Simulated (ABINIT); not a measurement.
# Barium (Im-3m): electron-phonon coupling, part 4 of 5

How strong is the electron-phonon coupling in Barium (Im-3m)?

ABINIT 10.8.3; DFT LDA, scalar-relativistic, plane waves, PseudoDojo norm-conserving pseudopotentials.

So far. Step 7 (Dispersion): All branches are real along the path. Step 8 (Sums over the zone): At 300 K the heat capacity has reached 99 % of the Dulong-Petit value. The relaxed cell has a = 4.769 Å (conventional setting).

The database entry behind the starting cell differs from later determinations by our own check (0.1 to 0.3 % short, probably kX units), so it need not match the best structure at ambient conditions.

## (10) Electron-phonon sums

The double-delta sum over the Fermi surface is done by tetrahedra, which need no width.

Contents of eph.abi:

```
# electron-phonon driver
optdriver 7
eph_task 1
getwfk_filepath "nscfo_WFK"
getddb_filepath "all_DDB"
getdvdb_filepath "all_DVDB"
ddb_ngqpt 4 4 4
eph_intmeth 2
eph_fsewin 0.15
symdynmat 0
dipdip 0
dipquad 0
quadquad 0
ph_ngqpt 12 12 12
ph_nqshift 1
ph_qshift 0.0 0.0 0.0
ph_intmeth 1
ph_smear 3.0 meV
ph_ndivsm 8
ph_nqpath 6
ph_qpath 
    0.0 0.0 0.0
    0.5 -0.5 0.5
    0.0 0.0 0.5
    0.0 0.0 0.0
    0.25 0.25 0.25
    0.5 -0.5 0.5
prtphdos 0

# basis, mesh and filling
ecut 21.5
ngkpt 16 16 16
nshiftk 1
shiftk 0.0 0.0 0.0
istwfk *1
occopt 7
tsmear 0.01
nband 11
nstep 100
diemac 1000000.0
prtebands 0
prtgsr 0

# cell and atoms
acell 3*1.0 Angstrom
rprim 
    -2.384610702 2.384610702 2.384610702
    2.384610702 -2.384610702 2.384610702
    2.384610702 2.384610702 -2.384610702
ntypat 1
znucl 56
natom 1
typat 1
xred 
    0.0 0.0 0.0
pp_dirpath "./pseudo"
pseudos "Ba.upf"
```

Command:

```console
$ mrgdv merge all_DVDB dfpt_gammao_POT1 dfpt_qo_DS1_POT1 dfpt_qo_DS1_POT2 dfpt_qo_DS2_POT1 dfpt_qo_DS2_POT2 dfpt_qo_DS3_POT1 dfpt_qo_DS3_POT3 dfpt_qo_DS4_POT1 dfpt_qo_DS5_POT1 dfpt_qo_DS6_POT1 dfpt_qo_DS6_POT3 dfpt_qo_DS7_POT1
$ OMP_NUM_THREADS=1 mpirun -n 4 abinit eph.abi > eph.log
```

eph.abo, the main output file:

```text
[banners, grids, parts of the stress and lines that vanish by symmetry left out]
- input  file    -> eph.abi
- output file    -> eph.abo
- root for input  files -> ephi
- root for output files -> epho

 Symmetries : space group Im -3 m (#229); Bravais cI (body-center cubic)
================================================================================
 Values of the parameters that define the memory need of the present run
     intxc =       0    ionmov =       0      iscf =       7    lmnmax =       6
     lnmax =       6     mgfft =      36  mpssoang =       3    mqgrid =    3001
     natom =       1  nloc_mem =       1    nspden =       1   nspinor =       1
    nsppol =       1      nsym =      48    n1xccc =    2501    ntypat =       1
    occopt =       7   xclevel =       1
-    mband =          11        mffmem =           1         mkmem =          37
       mpw =        1764          nfft =       46656          nkpt =         145
================================================================================
================================================================================

--------------------------------------------------------------------------------
------------- Echo of variables that govern the present computation ------------
--------------------------------------------------------------------------------
-
- outvars: echo of selected default values
-   iomode0 =  0 , fftalg0 =312 , wfoptalg0 =  0
-
- outvars: echo of global parameters not present in the input file
-  max_nthreads =    1
-
 -outvars: echo values of preprocessed input variables --------
            acell      1.8897261259E+00  1.8897261259E+00  1.8897261259E+00 Bohr
              amu      1.37327000E+02
        ddb_ngqpt        4    4    4
           dipdip           0
          dipquad           0
             ecut      2.15000000E+01 Hartree
       eph_fsewin      1.50000000E-01 Hartree
-          fftalg         312
           istwfk        1    0    0    0    0    0    0    0    1    0
                         0    0    0    0    0    0    0    0    0    0
                         0    0    0    0    0    0    0    0    0    0
                         0    0    0    0    0    0    0    0    0    0
                         0    0    0    0    0    0    0    0    0    0
                       outvar_i_n : Printing only first  50 k-points.
              ixc       -1012
              kpt      0.00000000E+00  0.00000000E+00  0.00000000E+00
                       6.25000000E-02  0.00000000E+00  0.00000000E+00
                       1.25000000E-01  0.00000000E+00  0.00000000E+00
                       1.87500000E-01  0.00000000E+00  0.00000000E+00
                       [...]
                       outvar_i_n : Printing only first  50 k-points.
         kptrlatt       16    0    0      0   16    0      0    0   16
          kptrlen      1.24881172E+02
P           mkmem          37
            natom           1
            nband          11
            ngfft          36      36      36
             nkpt         145
            nstep         100
             nsym          48
           ntypat           1
              occ      2.000000  2.000000  2.000000  2.000000  2.000000  0.000000
                       0.000000  0.000000  0.000000  0.000000  0.000000
                       2.000000  2.000000  2.000000  2.000000  2.000000  0.000000
                       0.000000  0.000000  0.000000  0.000000  0.000000
                       [...]
                       prtocc : prtvol=0, do not print more k-points.
           occopt           7
        optdriver           7
       ph_intmeth        1
        ph_ndivsm           8
         ph_ngqpt       12   12   12
        ph_nqpath           6
         ph_smear      1.10247967E-04 Hartree
        prtebands           0
           prtgsr           0
         prtphdos           0
         quadquad           0
            rprim     -2.3846107020E+00  2.3846107020E+00  2.3846107020E+00
                       2.3846107020E+00 -2.3846107020E+00  2.3846107020E+00
                       2.3846107020E+00  2.3846107020E+00 -2.3846107020E+00
          spgroup         229
        symdynmat        0
           symrel      1  0  0   0  1  0   0  0  1      -1  0  0   0 -1  0   0  0 -1
                      -1 -1 -1   0  0  1   0  1  0       1  1  1   0  0 -1   0 -1  0
                       0  1  0   1  0  0  -1 -1 -1       0 -1  0  -1  0  0   1  1  1
                       0  0  1  -1 -1 -1   1  0  0       0  0 -1   1  1  1  -1  0  0
                       [...]
            typat      1
              wtk        0.00024    0.00293    0.00293    0.00293    0.00293    0.00293
                         0.00293    0.00293    0.00146    0.00586    0.01172    0.01172
                         0.01172    0.01172    0.01172    0.01172    0.00586    0.01172
                         0.01172    0.01172    0.01172    0.00586    0.00586    0.01172
                       [...]
                       outvars : Printing only first  50 k-points.
            znucl       56.00000

================================================================================

 chkinp: Checking input parameters for consistency.

================================================================================
== DATASET  1 ==================================================================
-   mpi_nproc: 4, omp_nthreads: 1 (-1 if OMP is not activated)

--- !DatasetInfo
iteration_state: {dtset: 1, }
dimensions: {natom: 1, nkpt: 145, mband: 11, nsppol: 1, nspinor: 1, nspden: 1, mpw: 1764, }
cutoff_energies: {ecut:  21.5, pawecutdg:  -1.0, }
electrons: {nelect:   1.00000000E+01, charge:   0.00000000E+00, occopt:   7.00000000E+00, tsmear:   1.00000000E-02, }
meta: {optdriver: 7, eph_task: 1, }
...

 mkfilename: getwfk from: nscfo_WFK

 mkfilename: getddb from: all_DDB

 mkfilename: getdvdb from: all_DVDB

- Reading GS states from WFK file: nscfo_WFK
- Reading DDB from file: all_DDB
- Reading DVDB from file: all_DVDB

  ==== Info on the Cryst% object ====
 Real(R)+Recip(G) space primitive vectors, cartesian coordinates (Bohr,Bohr^-1):
 R(1)= -4.5062611  4.5062611  4.5062611  G(1)=  0.0000000  0.1109567  0.1109567
 R(2)=  4.5062611 -4.5062611  4.5062611  G(2)=  0.1109567  0.0000000  0.1109567
 R(3)=  4.5062611  4.5062611 -4.5062611  G(3)=  0.1109567  0.1109567  0.0000000
 Unit cell volume ucvol=  3.6602358E+02 bohr^3
 Angles (23,13,12)=  1.09471221E+02  1.09471221E+02  1.09471221E+02 degrees
 Time-reversal symmetry is present
 Reduced atomic positions [iatom, xred, symbol]:
    1)    0.0000000  0.0000000  0.0000000  Ba

 DDB file with 8 blocks has been read.
- Cannot find dielectric tensor and Born effective charges in DDB file: all_DDB
 Values initialized with zeros.
- Cannot find quadrupole tensor in DDB file: all_DDB
 Values initialized with zeros.
       Homogeneous q point set in the B.Z.
 Grid q points  :       64
  1)   0.00000000E+00  0.00000000E+00  0.00000000E+00
  2)   2.50000000E-01  0.00000000E+00  0.00000000E+00
  3)   5.00000000E-01  0.00000000E+00  0.00000000E+00
  4)  -2.50000000E-01  0.00000000E+00  0.00000000E+00
  5)   0.00000000E+00  2.50000000E-01  0.00000000E+00
  6)   2.50000000E-01  2.50000000E-01  0.00000000E+00
  7)   5.00000000E-01  2.50000000E-01  0.00000000E+00
  8)  -2.50000000E-01  2.50000000E-01  0.00000000E+00
  9)   0.00000000E+00  5.00000000E-01  0.00000000E+00
 10)   2.50000000E-01  5.00000000E-01  0.00000000E+00
 11)   5.00000000E-01  5.00000000E-01  0.00000000E+00
 12)  -2.50000000E-01  5.00000000E-01  0.00000000E+00
 13)   0.00000000E+00 -2.50000000E-01  0.00000000E+00
 14)   2.50000000E-01 -2.50000000E-01  0.00000000E+00
[...]
58)   2.50000000E-01  5.00000000E-01 -2.50000000E-01
 59)   5.00000000E-01  5.00000000E-01 -2.50000000E-01
 60)  -2.50000000E-01  5.00000000E-01 -2.50000000E-01
 61)   0.00000000E+00 -2.50000000E-01 -2.50000000E-01
 62)   2.50000000E-01 -2.50000000E-01 -2.50000000E-01
 63)   5.00000000E-01 -2.50000000E-01 -2.50000000E-01
 64)  -2.50000000E-01 -2.50000000E-01 -2.50000000E-01

 The interatomic forces have been obtained

--- Pseudopotential description ------------------------------------------------
- pspini: atom type   1  psp file is ./pseudo/Ba.upf

   2.59517216E+02                                ecore*ucvol(ha*bohr**3)
--------------------------------------------------------------------------------

 Linear tetrahedron method.
 Mesh step:  10.0 (meV) with npts: 4106
 From emin: -26.2 to emax:  14.9 (eV)
 Number of k-points in the IBZ: 145
 Fermi level:   4.87647517E+00 (eV)
 Total electron DOS at Fermi level in states/eV:   1.18585201E+00
 Total number of electrons at eF:   10.0

- Writing electron DOS to file: epho_EDOS

 ==== Fermi surface info ====
 FS integration done with tetrahedron method
 Total number of k-points in the full mesh: 4096
 For spin: 1
    Number of BZ k-points close to the Fermi surface: 4096 [100.0 %]
    Maximum number of bands crossing the Fermi level: 6
    min band: 5
    Max band: 10

 q-point =    0.000000E+00    0.000000E+00    0.000000E+00
 Mode number    Frequency (Ha)  Linewidth (Ha)  Lambda(q,n)
    1        0.000000E+00    0.000000E+00    0.000000E+00
    2        0.000000E+00    0.000000E+00    0.000000E+00
    3        0.000000E+00    0.000000E+00    0.000000E+00

 q-point =    2.500000E-01    0.000000E+00    0.000000E+00
 Mode number    Frequency (Ha)  Linewidth (Ha)  Lambda(q,n)
    1        8.171891E-05    1.205396E-07    1.780547E-01
    2        1.681044E-04    4.839013E-09    1.689147E-03
    3        2.502266E-04    3.010942E-07    4.743558E-02

 q-point =    5.000000E-01    0.000000E+00    0.000000E+00
 Mode number    Frequency (Ha)  Linewidth (Ha)  Lambda(q,n)
    1        1.069200E-04    3.213736E-06    2.773074E+00
    2        2.386894E-04    1.446997E-06    2.505361E-01
    3        3.789854E-04    4.516894E-07    3.102159E-02

 q-point =    2.500000E-01    2.500000E-01    0.000000E+00
 Mode number    Frequency (Ha)  Linewidth (Ha)  Lambda(q,n)
    1        1.660849E-04    3.583715E-07    1.281569E-01
    2        2.589372E-04    3.199022E-07    4.706492E-02
    3        3.364178E-04    6.540054E-07    5.700230E-02

 q-point =    2.500000E-01    2.500000E-01    2.500000E-01
 Mode number    Frequency (Ha)  Linewidth (Ha)  Lambda(q,n)
    1        2.821646E-04    2.328538E-06    2.885010E-01
    2        2.821646E-04    2.323678E-06    2.878988E-01
[...]
q-point =   -2.500000E-01    2.500000E-01    2.500000E-01
 Mode number    Frequency (Ha)  Linewidth (Ha)  Lambda(q,n)
[...]
3        2.385651E-04    5.209587E-07    9.029393E-02

 q-point =    5.000000E-01    5.000000E-01    2.500000E-01
 Mode number    Frequency (Ha)  Linewidth (Ha)  Lambda(q,n)
    1        2.136893E-04    7.876421E-07    1.701501E-01
    2        2.899184E-04    2.143685E-07    2.515813E-02
    3        3.554579E-04    2.707829E-07    2.114043E-02

 q-point =    5.000000E-01    5.000000E-01    5.000000E-01
 Mode number    Frequency (Ha)  Linewidth (Ha)  Lambda(q,n)
    1        3.429537E-04    4.408165E-06    3.697054E-01
    2        3.429537E-04    4.413076E-06    3.701173E-01
    3        3.429537E-04    5.364478E-06    4.499097E-01

 lambda=   0.5994

== END DATASET(S) ==============================================================
================================================================================

 -outvars: echo values of variables after computation
            acell      1.8897261259E+00  1.8897261259E+00  1.8897261259E+00 Bohr
           etotal      0.0000000000E+00
            fcart      0.0000000000E+00  0.0000000000E+00  0.0000000000E+00
           strten      0.0000000000E+00  0.0000000000E+00  0.0000000000E+00
================================================================================
```

It took 43 s on 4 MPI ranks of Intel Xeon Platinum 8559C (Emerald Rapids), shared host; 2.9 min of CPU time.

Numbers from this step:

| Property | Result |
| --- | --- |
| electron-phonon coupling constant | 0.5994 |
| density of states at the Fermi level | 1.186 states/eV/cell |
| logarithmic mean frequency weighted by the coupling | 50.3 K |

Couplings of single modes at the solved wavevectors; frequencies and widths converted from Hartree. Mode couplings:

| q (fractions) | mode | frequency (cm⁻¹) | lambda | linewidth (GHz) |
| --- | --- | --- | --- | --- |
| 0.25 0 0 | 1 | 17.9 | 0.1781 | 0.79 |
| 0.25 0 0 | 2 | 36.9 | 0.0017 | 0.03 |
| 0.25 0 0 | 3 | 54.9 | 0.0474 | 1.98 |
| 0.5 0 0 | 1 | 23.5 | 2.773 | 21.15 |
| 0.5 0 0 | 2 | 52.4 | 0.2505 | 9.52 |
| 0.5 0 0 | 3 | 83.2 | 0.031 | 2.97 |
| 0.25 0.25 0 | 1 | 36.5 | 0.1282 | 2.36 |
| 0.25 0.25 0 | 2 | 56.8 | 0.0471 | 2.1 |
| 0.25 0.25 0 | 3 | 73.8 | 0.057 | 4.3 |
| 0.25 0.25 0.25 | 1 | 61.9 | 0.2885 | 15.32 |
| 0.25 0.25 0.25 | 2 | 61.9 | 0.2879 | 15.29 |
| 0.25 0.25 0.25 | 3 | 61.9 | 0.2924 | 15.53 |
| -0.25 0.25 0.25 | 1 | 51.4 | 0.8541 | 31.22 |
| -0.25 0.25 0.25 | 2 | 52.4 | 0.0903 | 3.43 |
| -0.25 0.25 0.25 | 3 | 52.4 | 0.0903 | 3.43 |
| 0.5 0.5 0.25 | 1 | 46.9 | 0.1702 | 5.18 |
| 0.5 0.5 0.25 | 2 | 63.6 | 0.0252 | 1.41 |
| 0.5 0.5 0.25 | 3 | 78 | 0.0211 | 1.78 |
| 0.5 0.5 0.5 | 1 | 75.3 | 0.3697 | 29 |
| 0.5 0.5 0.5 | 2 | 75.3 | 0.3701 | 29.04 |
| 0.5 0.5 0.5 | 3 | 75.3 | 0.4499 | 35.3 |

ω_log is not in the output file: it is worked out here from the mode couplings with the weights of the stars. The run also writes an interpolated α²F; it is smeared by 3 meV, which distorts soft spectra, and is not used here.

λ sums to 0.60 on the q mesh, where the acoustic modes at Γ count as zero; the strongest single coupling, 2.8, is that of mode 1 at q = (0.5 0 0) (the Gaussian sums give totals of 0.36 and 0.51).

(Part 4 of 5 ends here.)

[Host names and launcher messages were left out of these logs when they were recorded.]

[Logs are printed without paths, hosts, clocks, repeated set-up lines and the standing remarks that a program may print on its own settings, such as how far it seeks lower states.]

[Hosts, paths, dates, database ids (printed as entryN), source tags and the programs' standing remarks are cut or masked in the printed files.]
